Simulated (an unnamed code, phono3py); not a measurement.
## CeO2 (Fm-3m): solver, mesh and scattering choices in phono3py

The second- and third-order constants of CeO2 come from an earlier supercell run; what does phono3py make of them?

Experimental results on record:
- thermal conductivity 10.8 W/m/K near room temperature (given in “Predicting the lattice thermal conductivity of solids by solving the Boltzmann transport equation: AFLOW - AAPL an automated, accurate and efficient framework”, 2017, arXiv:1611.05481)

Method: DFT PBEsol, scalar-relativistic, plane waves, PAW; PAW set soft_1, in the first sound run; inputs show where later runs differ, in the unnamed code and phono3py 4.10.0.

This is a report of a sequence of runs, with most program output left out.

**1. The starting structure**

It takes space group Fm-3m (No. 225, cubic). Conventional cell: a = 5.399 Å, b = 5.399 Å, c = 5.399 Å, α = 90.00°, β = 90.00°, γ = 90.00°. Nearest to Ce lie 8 O at 2.34 Å. O has 4 Ce at 2.34 Å nearest. Farther neighbours and most contacts between anions are not listed.

Structure file:

```cif
data_structure
_symmetry_space_group_name_H-M 'P 1'
_symmetry_Int_Tables_number 1
_cell_length_a 3.8174
_cell_length_b 3.8174
_cell_length_c 3.8174
_cell_angle_alpha 60.000
_cell_angle_beta 60.000
_cell_angle_gamma 60.000
_cell_volume 39.33
loop_
_atom_site_label
_atom_site_type_symbol
_atom_site_fract_x
_atom_site_fract_y
_atom_site_fract_z
_atom_site_occupancy
Ce1 Ce 0.00000 0.00000 0.00000 1
O2 O 0.25000 0.25000 0.25000 1
O3 O 0.75000 0.75000 0.75000 1
```

**2. Where the constants come from**

Contents of input.yaml:

```yaml
crystal:
  lattice:
    - [0.0, 2.6992869242, 2.6992869242]
    - [2.6992869242, 0.0, 2.6992869242]
    - [2.6992869242, 2.6992869242, 0.0]
  atoms:
    - { symbol: Ce, position: [0.0, 0.0, 0.0] }
    - { symbol: O, position: [0.25, 0.25, 0.25] }
    - { symbol: O, position: [0.75, 0.75, 0.75] }
kpoints:
  mp_grid: { grid: [12, 12, 12] }
hamiltonian:
  xc: pbesol
  pseudopotentials: { kind: paw, paw: { folder: soft_1 }, xc_functional: pbe }
scf:
  occupations: { method: fixed }
  lower_state_search: "off"
output:
  eigenvalues: true
phonons:
  method: fd
  dielectric: true
  qmesh: [6, 6, 6]
  temperatures: { t_max: 1000, t_step: 50 }
  qpath:
    path:
      - [[0.0, 0.0, 0.0], [0.5, 0.0, 0.5], [0.5, 0.25, 0.75], [0.375, 0.375, 0.75], [0.0, 0.0, 0.0], [0.5, 0.5, 0.5], [0.625, 0.25, 0.625], [0.5, 0.25, 0.75], [0.5, 0.5, 0.5], [0.375, 0.375, 0.75]]
      - [[0.625, 0.25, 0.625], [0.5, 0.0, 0.5]]
    npoints: 10
  third_order: { supercell: [3, 3, 3], pair_cutoff: 2.849 }
  lattice_thermal_conductivity:
    qmesh: [19, 19, 19]
    temperatures: [100.0, 150.0, 200.0, 300.0, 400.0, 500.0, 600.0, 800.0]
    isotope_mass_variance:
      - { species: Ce, variance: 2.25e-05 }
      - { species: O, variance: 3.359e-05 }
    solution: relaxation_time
```

The run is started by

```sh
dft run input.yaml --threads 18 --pin off --max-ram 92160MiB --backend cuda --events-out ev --progress --plain --runs-dir out --max-vram 78GiB
```

The job ended after 5.5 min (1 × NVIDIA GB200 with 18 threads of Arm Neoverse V2, shared host; peak memory 6.3 GiB; 54 min of CPU time).

This step gave:

- highest frequency: 571 cm⁻¹
- κ at 300 K (relaxation time): 16.06 W/m/K
- dipole term: run
- third-order blocks: 159

**3. Relaxation-time solution**

The base run: each mode relaxes on its own with natural isotopes, and rates are split into normal and umklapp parts.

This step: DFT PBEsol, scalar-relativistic, plane waves, PAW; PAW set soft_1; phono3py on the unnamed code's force constants (phono3py 4.10.0).

Contents of phono3py.yaml:

```yaml
phono3py:
  version: "4.10.0"
  frequency_unit_conversion_factor: 15.633302
  symmetry_tolerance: 1.00000e-05

physical_unit:
  atomic_mass: "AMU"
  length: "angstrom"

space_group:
  type: "Fm-3m"
  number: 225
  Hall_symbol: "-F 4 2 3"

primitive_matrix:
- [  1.000000000000000,  0.000000000000000,  0.000000000000000 ]
- [  0.000000000000000,  1.000000000000000,  0.000000000000000 ]
- [  0.000000000000000,  0.000000000000000,  1.000000000000000 ]

supercell_matrix:
- [   3,   0,   0 ]
- [   0,   3,   0 ]
- [   0,   0,   3 ]

# [primitive_cell block left out]
unit_cell:
  lattice:
  - [     0.000000000000000,     2.699286924200000,     2.699286924200000 ] # a
  - [     2.699286924200000,     0.000000000000000,     2.699286924200000 ] # b
  - [     2.699286924200000,     2.699286924200000,     0.000000000000000 ] # c
  points:
  - symbol: Ce # 1
    coordinates: [  0.000000000000000,  0.000000000000000,  0.000000000000000 ]
    mass: 140.116000
    reduced_to: 1
  - symbol: O # 2
    coordinates: [  0.250000000000000,  0.250000000000000,  0.250000000000000 ]
    mass: 15.999000
    reduced_to: 2
  - symbol: O # 3
    coordinates: [  0.750000000000000,  0.750000000000000,  0.750000000000000 ]
    mass: 15.999000
    reduced_to: 3

# [supercell block left out]
phonon_supercell_matrix:
- [   6,   0,   0 ]
- [   0,   6,   0 ]
- [   0,   0,   6 ]

# [phonon_primitive_cell block left out]
# [phonon_supercell block left out]
nac:
  born_effective_charge:
  - # 1 (Ce)
    - [  5.766628302692746,  0.000000000000000,  0.000000000000000 ]
    - [  0.000000000000000,  5.766628302692746,  0.000000000000000 ]
    - [  0.000000000000000,  0.000000000000000,  5.766628302692746 ]
  - # 2 (O)
    - [ -2.883314151346373,  0.000000000000000,  0.000000000000000 ]
    - [  0.000000000000000, -2.883314151346373,  0.000000000000000 ]
    - [  0.000000000000000,  0.000000000000000, -2.883314151346373 ]
  - # 3 (O)
    - [ -2.883314151346373,  0.000000000000000,  0.000000000000000 ]
    - [  0.000000000000000, -2.883314151346373,  0.000000000000000 ]
    - [  0.000000000000000,  0.000000000000000, -2.883314151346373 ]
  dielectric_constant:
    - [  7.840627509700767,  0.000000000000000,  0.000000000000000 ]
    - [  0.000000000000000,  7.840627509700767,  0.000000000000000 ]
    - [  0.000000000000000,  0.000000000000000,  7.840627509700767 ]
  unit_conversion_factor: 14.399645
```

The run is started by

```sh
phono3py phono3py.yaml --mesh 19 19 19 --br --isotope --nu --ts 100 150 200 300 400 500 600 800
```

It took 97 s on 8 threads of AMD EPYC 7R43, shared host; peak memory 0.17 GiB.

This step gave:

```yaml
kappa_at_300_k: 15.55 W/m/K
kappa_xx_yy_zz_at_300_k: 15.55, 15.55, 15.55 W/m/K
normal_share_of_three_phonon_scattering_at_300_k: 0.454
```

W/m/K. Kappa, by row:

```
T (K)     xx     yy     zz  yz  xz  xy
  100  62.37  62.37  62.37   0   0   0
  150   34.2   34.2   34.2   0   0   0
  200  24.17  24.17  24.17   0   0   0
  300  15.55  15.55  15.55   0   0   0
  400  11.55  11.55  11.55   0   0   0
  500  9.203  9.203  9.203   0   0   0
  600  7.654  7.654  7.654   0   0   0
  800   5.73   5.73   5.73   0   0   0
```

The lattice thermal conductivity, xx by temperature:

```
temperature (K)  lattice thermal conductivity, xx (W/m/K)
            100                                      62.4
            150                                      34.2
            200                                      24.2
            300                                      15.6
            400                                      11.6
            500                                      9.20
            600                                      7.65
            800                                      5.73
```

The mean scattering rate at 300 K by frequency:

| frequency (THz) | normal (1/ps) | umklapp (1/ps) |
| --- | --- | --- |
| 0.36 | 0.0102 | 7.4e-4 |
| 1.07 | 0.0247 | 0.0052 |
| 1.78 | 0.051 | 0.021 |
| 2.50 | 0.0845 | 0.059 |
| 3.21 | 0.116 | 0.14 |
| 3.93 | 0.133 | 0.222 |
| 4.64 | 0.15 | 0.189 |
| 5.35 | 0.207 | 0.237 |
| 6.07 | 0.27 | 0.377 |
| 6.78 | 0.422 | 0.701 |
| 7.50 | 0.532 | 0.698 |
| 8.21 | 0.45 | 0.457 |
| 8.92 | 0.546 | 0.618 |
| 9.64 | 0.712 | 0.92 |
| 10.35 | 0.601 | 0.782 |
| 11.07 | 0.652 | 0.746 |
| 11.78 | 0.748 | 0.902 |
| 12.49 | 0.653 | 0.805 |
| 13.21 | 0.672 | 0.926 |
| 13.92 | 0.707 | 1.42 |
| 14.64 | - | - |
| 15.35 | 1.1 | 1.37 |
| 16.06 | 1.1 | 1.26 |
| 16.78 | 0.85 | 1.66 |

The base value at 300 K is 15.6 W/(m K).

The lattice thermal conductivity, xx is 15.6 W/m/K at 300 K, going as T^-1.0 above 200 K.

**4. Two programs, one set of constants**

This step: DFT PBEsol, scalar-relativistic, plane waves, PAW; PAW set soft_1 (unnamed code).

The unnamed code's figure includes its coherence part. Comparison, by row:

```csv
T (K),unnamed-code RTA (W/m/K),phono3py RTA (W/m/K),difference (%)
100,63.15,62.37,-1.24
150,34.71,34.2,-1.47
200,24.66,24.17,-1.99
300,16.06,15.55,-3.18
400,12.07,11.55,-4.31
500,9.726,9.203,-5.38
600,8.177,7.654,-6.4
800,6.249,5.73,-8.31
```

**5. Without isotopes, third order supercell 3×3×3, supercell 6×6×6**

Leaving out the isotope term shows how much the natural mass disorder scatters.

This step: DFT PBEsol, scalar-relativistic, plane waves, PAW; PAW set soft_1; phono3py on the unnamed code's force constants (phono3py 4.10.0).

phono3py.yaml is that of step 3.

The run is started by

```sh
phono3py phono3py.yaml --mesh 19 19 19 --br --ts 100 150 200 300 400 500 600 800
```

The job ended after 93 s (8 threads; peak memory 0.17 GiB; 11 min of CPU time).

This step gave:

```yaml
kappa_at_300_k: 15.59 W/m/K
kappa_xx_yy_zz_at_300_k: 15.59, 15.59, 15.59 W/m/K
```

W/m/K. Kappa, by row:

| T (K) | xx | yy | zz | yz | xz | xy |
| --- | --- | --- | --- | --- | --- | --- |
| 100 | 63.06 | 63.06 | 63.06 | 0 | 0 | 0 |
| 150 | 34.4 | 34.4 | 34.4 | 0 | 0 | 0 |
| 200 | 24.26 | 24.26 | 24.26 | 0 | 0 | 0 |
| 300 | 15.59 | 15.59 | 15.59 | 0 | 0 | 0 |
| 400 | 11.57 | 11.57 | 11.57 | 0 | 0 | 0 |
| 500 | 9.217 | 9.217 | 9.217 | 0 | 0 | 0 |
| 600 | 7.664 | 7.664 | 7.664 | 0 | 0 | 0 |
| 800 | 5.736 | 5.736 | 5.736 | 0 | 0 | 0 |

κ at 300 K goes from 15.6 in the base run to 15.6 W/(m K).

**6. Another q-mesh, third order supercell 3×3×3, supercell 6×6×6**

The q-mesh of the transport sums changes, with the same scattering terms.

phono3py.yaml is that of step 5.

The run is started by

```sh
phono3py phono3py.yaml --mesh 5 5 5 --br --isotope --ts 100 300 600
```

Wall time 7 s (8 threads); peak memory 0.17 GiB.

This step gave:

* κ at 300 K: 10.36 W/m/K
* κ xx, yy, zz at 300 K: 10.36, 10.36, 10.36 W/m/K

W/m/K. Kappa, by row:

```
T (K)     xx     yy     zz  yz  xz  xy
  100  37.11  37.11  37.11   0   0   0
  300  10.36  10.36  10.36   0   0   0
  600  5.126  5.126  5.126   0   0   0
```

This mesh is too coarse for the transport sums: κ at 300 K comes out at 10.4 against 15.6 W/(m K) in the base run.

**7. Another q-mesh, third order supercell 3×3×3, supercell 6×6×6 (run 2)**

phono3py.yaml is that of step 6.

The run is started by

```sh
phono3py phono3py.yaml --mesh 7 7 7 --br --isotope --ts 100 300 600
```

Run time: 7.3 s. Hardware: 8 threads; peak memory 0.17 GiB; 9.6 s of CPU time.

W/m/K. Kappa, by row:

```
T (K)     xx     yy     zz  yz  xz  xy
  100  50.81  50.81  50.81   0   0   0
  300  13.22  13.22  13.22   0   0   0
  600  6.532  6.532  6.532   0   0   0
```

κ at 300 K goes from 15.6 in the base run to 13.2 W/(m K).

**8. Another q-mesh, third order supercell 3×3×3, supercell 6×6×6 (run 3)**

phono3py.yaml is that of step 7.

The run is started by

```sh
phono3py phono3py.yaml --mesh 11 11 11 --br --isotope --ts 100 300 600
```

Elapsed: 11 s, on 8 threads; peak memory 0.17 GiB.

W/m/K. Kappa, by row:

```
T (K)     xx     yy     zz  yz  xz  xy
  100  57.71  57.71  57.71   0   0   0
  300  14.59  14.59  14.59   0   0   0
  600  7.186  7.186  7.186   0   0   0
```

κ at 300 K goes from 15.6 in the base run to 14.6 W/(m K).

**9. Another q-mesh, third order supercell 3×3×3, supercell 6×6×6 (run 4)**

phono3py.yaml is that of step 8.

The run is started by

```sh
phono3py phono3py.yaml --mesh 13 13 13 --br --isotope --ts 100 300 600
```

Wall time 18 s (8 threads); peak memory 0.17 GiB; 95 s of CPU time.

κ at 300 K goes from 15.6 in the base run to 14.8 W/(m K).

**10. Another q-mesh, third order supercell 3×3×3, supercell 6×6×6 (run 5)**

phono3py.yaml is that of step 9.

The run is started by

```sh
phono3py phono3py.yaml --mesh 23 23 23 --br --isotope --ts 100 300 600
```

Elapsed: 4.7 min, on 8 threads; peak memory 0.19 GiB.

κ at 300 K goes from 15.6 in the base run to 15.9 W/(m K).

**11. Mesh convergence**

This step: DFT PBEsol, scalar-relativistic, plane waves, PAW; PAW set soft_1 (phono3py 4.10.0).

Series, by row:

| mesh points along each axis | kappa at 100 K (W/m/K) | kappa at 300 K (W/m/K) | kappa at 600 K (W/m/K) | seconds |
| --- | --- | --- | --- | --- |
| 5 | 37.11 | 10.36 | 5.126 | 7 |
| 7 | 50.81 | 13.22 | 6.532 | 7.31 |
| 11 | 57.71 | 14.59 | 7.186 | 11.35 |
| 13 | 58.25 | 14.78 | 7.289 | 18.39 |
| 19 | 62.37 | 15.55 | 7.654 | 97.52 |
| 23 | 64.2 | 15.89 | 7.815 | 283.3 |

**12. Boundary scattering, third order supercell 3×3×3, supercell 6×6×6**

A boundary term v/L is added to each rate, a simple model of grains or a thin sample.

This step: DFT PBEsol, scalar-relativistic, plane waves, PAW; PAW set soft_1; phono3py on the unnamed code's force constants (phono3py 4.10.0).

phono3py.yaml is that of step 10.

The run is started by

```sh
phono3py phono3py.yaml --mesh 19 19 19 --br --isotope --boundary-mfp 10 --ts 100 150 200 300 400 500 600 800
```

Wall time 97 s (8 threads); peak memory 0.16 GiB; 12 min of CPU time.

Numbers from this step:

```
κ at 300 K            : 15.46 W/m/K
κ xx, yy, zz at 300 K : 15.46, 15.46, 15.46 W/m/K
```

W/m/K. Kappa, by row:

| T (K) | xx | yy | zz | yz | xz | xy |
| --- | --- | --- | --- | --- | --- | --- |
| 100 | 59.04 | 59.04 | 59.04 | 0 | 0 | 0 |
| 150 | 33.53 | 33.53 | 33.53 | 0 | 0 | 0 |
| 200 | 23.89 | 23.89 | 23.89 | 0 | 0 | 0 |
| 300 | 15.46 | 15.46 | 15.46 | 0 | 0 | 0 |
| 400 | 11.5 | 11.5 | 11.5 | 0 | 0 | 0 |
| 500 | 9.174 | 9.174 | 9.174 | 0 | 0 | 0 |
| 600 | 7.634 | 7.634 | 7.634 | 0 | 0 | 0 |
| 800 | 5.719 | 5.719 | 5.719 | 0 | 0 | 0 |

κ at 300 K goes from 15.6 in the base run to 15.5 W/(m K).

**13. Boundary scattering, third order supercell 3×3×3, supercell 6×6×6 (run 2)**

phono3py.yaml is that of step 12.

The run is started by

```sh
phono3py phono3py.yaml --mesh 19 19 19 --br --isotope --boundary-mfp 100 --ts 100 150 200 300 400 500 600 800
```

The job ended after 1.7 min (8 threads; peak memory 0.17 GiB).

This step gave:

```yaml
kappa_at_300_k: 15.54 W/m/K
kappa_xx_yy_zz_at_300_k: 15.54, 15.54, 15.54 W/m/K
```

κ at 300 K goes from 15.6 in the base run to 15.5 W/(m K).

**14. Direct solution of the linearised equation, third order supercell 3×3×3, supercell 6×6×6**

Solving the linearised equation directly keeps the heat that normal processes pass on between modes; it is dearer, so the mesh may be smaller.

phono3py.yaml is that of step 13.

The run is started by

```sh
phono3py phono3py.yaml --mesh 15 15 15 --lbte --isotope --ts 100 300 600
```

Elapsed: 2.7 min, on 8 threads; peak memory 0.45 GiB.

Numbers from this step:

```
κ at 300 K            : 15.35 W/m/K
κ xx, yy, zz at 300 K : 15.35, 15.35, 15.35 W/m/K
```

W/m/K. Kappa, by row:

| T (K) | xx | yy | zz | yz | xz | xy | RTA mean |
| --- | --- | --- | --- | --- | --- | --- | --- |
| 100 | 59.93 | 59.93 | 59.93 | 0 | 0 | 0 | 60.19 |
| 300 | 15.35 | 15.35 | 15.35 | 0 | 0 | 0 | 15.11 |
| 600 | 7.586 | 7.586 | 7.586 | 0 | 0 | 0 | 7.442 |

On this mesh the direct solution gives 15.3 W/(m K) at 300 K; the base run used another mesh, so the two can't be set side by side.

**15. Adding coherences, third order supercell 3×3×3, supercell 6×6×6**

Close branches can carry heat by tunnelling between them, which the particle picture leaves out.

phono3py.yaml is that of step 14.

The run is started by

```sh
phono3py phono3py.yaml --mesh 19 19 19 --br --isotope --tt smm19 --ts 100 150 200 300 400 500 600 800
```

Wall time 2.1 min (8 threads); peak memory 0.17 GiB.

This step gave:

| Item | Value |
| --- | --- |
| κ at 300 K | 16.01 W/m/K |
| κ xx, yy, zz at 300 K | 16.01, 16.01, 16.01 W/m/K |

W/m/K. Kappa, by row:

| T (K) | xx | yy | zz | yz | xz | xy | intra mean | inter mean |
| --- | --- | --- | --- | --- | --- | --- | --- | --- |
| 100 | 62.81 | 62.81 | 62.81 | 0 | 0 | 0 | 62.37 | 0.4353 |
| 150 | 34.57 | 34.57 | 34.57 | 0 | 0 | 0 | 34.2 | 0.3608 |
| 200 | 24.57 | 24.57 | 24.57 | 0 | 0 | 0 | 24.17 | 0.4 |
| 300 | 16.01 | 16.01 | 16.01 | 0 | 0 | 0 | 15.55 | 0.4584 |
| 400 | 12.04 | 12.04 | 12.04 | 0 | 0 | 0 | 11.55 | 0.4846 |
| 500 | 9.7 | 9.7 | 9.7 | 0 | 0 | 0 | 9.203 | 0.4967 |
| 600 | 8.157 | 8.157 | 8.157 | 0 | 0 | 0 | 7.654 | 0.5026 |
| 800 | 6.237 | 6.237 | 6.237 | 0 | 0 | 0 | 5.73 | 0.5066 |

κ at 300 K goes from 15.6 in the base run to 16.0 W/(m K).

**16. Gaussian smearing, third order supercell 3×3×3, supercell 6×6×6**

A Gaussian replaces the tetrahedron method for energy conservation; its width must match the mesh.

phono3py.yaml is that of step 15.

The run is started by

```sh
phono3py phono3py.yaml --mesh 19 19 19 --br --isotope --sigma 0.05 --ts 100 300 600
```

The job ended after 2.1 min (8 threads; peak memory 0.17 GiB).

Numbers from this step:

```
κ at 300 K            : 15.91 W/m/K
κ xx, yy, zz at 300 K : 15.91, 15.91, 15.91 W/m/K
```

W/m/K. Kappa, by row:

| T (K) | xx | yy | zz | yz | xz | xy |
| --- | --- | --- | --- | --- | --- | --- |
| 100 | 63.47 | 63.47 | 63.47 | 0 | 0 | 0 |
| 300 | 15.91 | 15.91 | 15.91 | 0 | 0 | 0 |
| 600 | 7.824 | 7.824 | 7.824 | 0 | 0 | 0 |

With a width of 0.05 THz κ at 300 K is 15.9 W/(m K), +2.3 % from the tetrahedron value.

Between step 3 and this run (delta function Gaussian and sigma 0.05 THz) the value for the κ at 300 K moves from 15.6 W/m/K to 15.9 W/m/K (+2 %).

**17. Gaussian smearing, third order supercell 3×3×3, supercell 6×6×6 (run 2)**

phono3py.yaml is that of step 16.

The run is started by

```sh
phono3py phono3py.yaml --mesh 19 19 19 --br --isotope --sigma 0.2 --ts 100 300 600
```

The job ended after 2.1 min (8 threads; peak memory 0.17 GiB; 15 min of CPU time).

Numbers from this step:

```
κ at 300 K            : 15.38 W/m/K
κ xx, yy, zz at 300 K : 15.38, 15.38, 15.38 W/m/K
```

W/m/K. Kappa, by row:

```csv
T (K),xx,yy,zz,yz,xz,xy
100,61.22,61.22,61.22,0,0,0
300,15.38,15.38,15.38,0,0,0
600,7.571,7.571,7.571,0,0,0
```

With a width of 0.2 THz κ at 300 K is 15.4 W/(m K), -1.1 % from the tetrahedron value.

Between step 16 and this run (sigma 0.2 THz) the value for the κ at 300 K moves from 15.9 W/m/K to 15.4 W/m/K (-3 %).

**18. Two-phonon phase space, third order supercell 3×3×3, supercell 6×6×6**

The two-phonon density of states counts the channels open to a mode, without matrix elements.

phono3py.yaml is that of step 17.

The run is started by

```sh
phono3py phono3py.yaml --mesh 23 23 23 --jdos --gp 0 --num-freq-points 80
```

Wall time 8.9 s (8 threads); peak memory 0.19 GiB; 12 s of CPU time.

Joint density of states at Gamma against frequency; read off at these points:

```
frequency (THz)  absorption class (1/THz)  decay class (1/THz)
            0.0                         0                    0
            0.9                      7.39              0.00414
            1.3                      6.91               0.0138
            2.2                      8.35               0.0438
            3.0                      9.29               0.0903
            3.5                      7.49                0.123
            4.8                      7.33                0.265
            6.1                      6.96                0.563
            7.0                      5.36                 1.25
            8.3                      3.89                 1.25
            9.6                      5.13                 2.89
           10.9                      1.21                 4.29
           11.8                      1.42                 3.87
           12.6                      3.47                 3.86
           13.1                      1.71                 4.05
           14.4                     0.165                 4.27
           15.2                    0.0231                 4.87
           16.6                         0                 5.14
           17.9                         0                 3.60
           19.2                         0                 5.03
           20.0                         0                 4.95
           21.4                         0                 6.07
           22.6                         0                 2.52
           23.5                         0                 2.99
           24.8                         0                 3.39
           26.1                         0                 3.02
           27.4                         0                 1.16
           28.3                         0                 1.12
           29.6                         0                 1.36
           30.9                         0                0.101
           32.2                         0                0.367
           33.1                         0                0.370
           34.4                         0                    0
```

Distinct peaks of the joint density of states at Gamma (absorption class) stand at 3.0, 9.6 and 12.6 THz; the one at 3.05 THz is strongest.

[end of part 1 of 2]

[Logs are printed without paths, hosts, clocks, repeated set-up lines and the standing remarks that a program may print on its own settings, such as how far it seeks lower states.]

[Hosts, paths, dates, database ids (printed as entryN), source tags and the programs' standing remarks are cut or masked in the printed files.]

[A step with changed settings may run another functional than the one named; its input shows which.]
